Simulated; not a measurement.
# The (001) face of TaRu (slab Ta3Ru4): surface electronic structure, part 3 of 3

Aim: the bands that angle-resolved photoemission would see on the (001) face of TaRu (slab Ta3Ru4), and the vacuum level.

DFT, r2SCAN, plane-wave PAW, default files, scalar-relativistic (the session's first sound run).

So far, work function, upper face (eV): step 3 (relaxing the atoms, r2SCAN) 4.23; step 4 (layer-resolved bands, DOS and potential, r2SCAN) 4.26; step 5 (with spin–orbit coupling, r2SCAN spin-orbit) 4.25; step 7 (with LDA) 4.72.

### Step 8. Constant-energy maps

This step: DFT, r2SCAN, plane-wave PAW, default files, scalar-relativistic.

Analysers record intensity over the zone at fixed energy, so the same weights are taken on a square grid of wave vectors.

File input.yaml:

```yaml
crystal:
  lattice:
    - [3.053, 0.0, 0.0]
    - [0.0, 3.053, 0.0]
    - [0.0, 0.0, 24.167]
  atoms:
    - { symbol: Ru, position: [1.0, 1.0, 0.6958291358] }
    - { symbol: Ta, position: [0.5, 0.5, 0.6402368503] }
    - { symbol: Ru, position: [1.0, 1.0, 0.570116274] }
    - { symbol: Ta, position: [0.5, 0.5, 0.5] }
    - { symbol: Ru, position: [1.0, 1.0, 0.429883726] }
    - { symbol: Ta, position: [0.5, 0.5, 0.3597631497] }
    - { symbol: Ru, position: [1.0, 1.0, 0.3041708642] }
kpoints:
  mp_grid: { grid: [12, 12, 1] }
scf:
  occupations: { method: fermi_dirac, width: 0.05 }
  n_extra_bands: 8
hamiltonian:
  xc: r2scan
  pseudopotentials: { kind: paw }
output:
  forces: true
  write_potential: true
  volumetric_format: []
  eigenstates:
    kpoints:
      - [0.3799915, 0.3799915, 0.0]
      - [0.4419924, 0.3799915, 0.0]
      - [-0.4960068, 0.3799915, 0.0]
      - [-0.4340059, 0.3799915, 0.0]
      - [-0.3720051, 0.3799915, 0.0]
      - [-0.3100042, 0.3799915, 0.0]
      # [... 58 more points ...]
      - [0.0, -0.0620008, 0.0]
      - [0.0, 0.0, 0.0]
    e_range: [-3.0, 1.5]
    unfold:
      supercell_matrix: [[1, 0, 0], [0, 1, 0], [0, 0, 1]]
      layers:
        axis: 3
        edges: [0.138656, 0.394824, 0.409347, 0.590653, 0.605176, 0.861344]
```

Started as:

```
dft run input.yaml --threads 4 --pin off --max-ram 12288MiB --backend cpu --events-out ev --progress --plain --runs-dir out
```

Wall time 27 s (4 threads of Arm Neoverse V2, shared host); peak memory 1.2 GiB.

Numbers from this step:

- free energy: -53395.4681 eV
- energy at zero smearing: -53395.4350 eV
- smearing term TS: 0.06630 eV
- Fermi energy: 8.181 eV
- work function, upper face: 4.255 eV
- work function, lower face: 4.255 eV

A(k, E = +0.00 eV), top over kx and ky. Zero: Fermi level; centre [0, 0, 0]; axes [1, 0, 0], [0, 1, 0].

Values in eV⁻¹, 12 rows by 16 columns, each cell a mean:
```
0.95 1.03 1.25 0.86 0.94 0.82 0.72 0.71 0.71 0.72 0.82 0.94 0.86 1.25 1.03 0.95
1.01 1.10 1.32 0.97 1.07 1.22 0.81 0.67 0.67 0.81 1.22 1.07 0.97 1.32 1.10 1.01
0.92 1.06 1.32 0.82 0.79 0.67 0.65 0.63 0.63 0.65 0.67 0.79 0.82 1.32 1.06 0.92
0.77 1.17 1.24 0.55 0.48 0.55 0.50 0.48 0.48 0.50 0.55 0.48 0.55 1.24 1.17 0.77
0.67 1.05 0.94 0.59 0.54 0.65 0.83 0.92 0.92 0.83 0.65 0.54 0.59 0.94 1.05 0.67
0.61 0.73 0.86 0.50 0.47 0.65 1.10 0.93 0.93 1.10 0.65 0.47 0.50 0.86 0.73 0.61
0.61 0.73 0.86 0.50 0.47 0.65 1.10 0.93 0.93 1.10 0.65 0.47 0.50 0.86 0.73 0.61
0.67 1.05 0.94 0.59 0.54 0.65 0.83 0.92 0.92 0.83 0.65 0.54 0.59 0.94 1.05 0.67
0.77 1.17 1.24 0.55 0.48 0.55 0.50 0.48 0.48 0.50 0.55 0.48 0.55 1.24 1.17 0.77
0.92 1.06 1.32 0.82 0.79 0.67 0.65 0.63 0.63 0.65 0.67 0.79 0.82 1.32 1.06 0.92
1.01 1.10 1.32 0.97 1.07 1.22 0.81 0.67 0.67 0.81 1.22 1.07 0.97 1.32 1.10 1.01
0.95 1.03 1.25 0.86 0.94 0.82 0.72 0.71 0.71 0.72 0.82 0.94 0.86 1.25 1.03 0.95
```
Columns: kx (Å⁻¹) from -1.28 to 1.28; rows upwards: ky (Å⁻¹) from -1.28 to 1.28.

A(k, E = -0.50 eV), top over kx and ky. Zero: Fermi level; centre [0, 0, 0]; axes [1, 0, 0], [0, 1, 0].

Ten even steps from '_' (0.13 eV⁻¹) to '@' (2.44 eV⁻¹):
```
@@****##%%==..______..______..==%%##****@@
**__::__##__..------::------..__##__::__**
**::--::##______..........______##::--::**
##__::__##__..++++--::--++++..__##__::__##
%%########::__________________::########%%
==______::______________________::______==
....__..__________________________..__....
__--__++__________________________++__--__
__--..++__________......__________++..--__
__--..--________....::....________--..--__
..::..::________..::++::..________::..::..
__--..--________....::....________--..--__
__--..++__________......__________++..--__
__--__++__________________________++__--__
....__..__________________________..__....
==______::______________________::______==
%%########::__________________::########%%
##__::__##__..++++--::--++++..__##__::__##
**::--::##______..........______##::--::**
**__::__##__..------::------..__##__::__**
@@****##%%==..______..______..==%%##****@@
```
Columns: kx (Å⁻¹) from -1.28 to 1.28; rows upwards: ky (Å⁻¹) from -1.28 to 1.28.

Levels are drawn here with a half width of 0.15 eV, so heights of A(k,E) don't compare between steps with other widths.

In the map at +0.00 eV the intensity peaks 1.26 Å⁻¹ from the map's centre (the map runs past the first zone), and 73 % of the points pass 30 % of that peak; the grid step of 0.13 Å⁻¹ is coarse against sharp contours.

### Step 9. Outcome

```yaml
work_function: 4.26 eV
states_held_at_the_top: -0.32 eV at Γ (49 % on each face); -0.39 eV at Γ (46 % on each face); 0.39 eV at M (47 % on each face); 0.90 eV at M (50 % on each face)
ru_4d_centre_of_the_filled_part_above_minus_10_ev_from_the_plotted_curve_layer_3: -3.39 eV
ru_4d_centre_of_the_filled_part_above_minus_10_ev_from_the_plotted_curve_layer_1: -2.66 eV
ta_5d_centre_of_the_filled_part_above_minus_10_ev_from_the_plotted_curve_middle: -3.30 eV
```

What this shows: The Fermi level of the (001) face of TaRu (slab Ta3Ru4) lies 4.26 eV below the vacuum. 7 levels of weight over 0.3 between −3.0 and 1.5 eV at the labelled points keep to the outer layers (over 36 % in the top region, under 6 % in the middle), as surface states do (in so thin a slab a quantum-well level with a node in the middle can look the same); of these the nearest to the zero is at -0.32 eV (Γ). At 21.2 eV the valence spectrum has its highest listed peaks within 10.2 eV at 0.2 eV (Ru 4d), 1.6 eV (Ru 4d) and 3.7 eV (Ru 4d). At 1486.7 eV the valence spectrum has its highest listed peaks within 10.2 eV at 0.2 eV (Ru 4d), 1.6 eV (Ru 4d) and 3.7 eV (Ru 4d). The shell named is the one with most of the intensity, cross sections included, not always the one with most states there. In the main run, from 1486.7 eV towards hard X-rays the Ta 6s share grows by 8 points, as its cross section falls more slowly with photon energy than those of the shells it gains on. With spin-orbit coupling on, the work function stays within 0.02 eV. With LDA, the work function moves from 4.26 to 4.72 eV. Small or evenly spaced maxima in the DOS and spectra can be ripples of the k-mesh or the slab's few quantum-well levels. The slab's own atoms span 9.5 Å, so bulk bands appear as a few quantum-well levels, and states of the two faces can mix.

[Logs are printed without paths, hosts, clocks, repeated set-up lines and the standing remarks that a program may print on its own settings, such as how far it seeks lower states.]

[Hosts, paths, dates, database ids (printed as entryN), source tags and the programs' standing remarks are cut or masked in the printed files.]

[Maps of the electrostatic potential energy from the program leave out the sawtooth potential of an applied field or a dipole correction, so their vacuum need not be flat; work functions include it.]
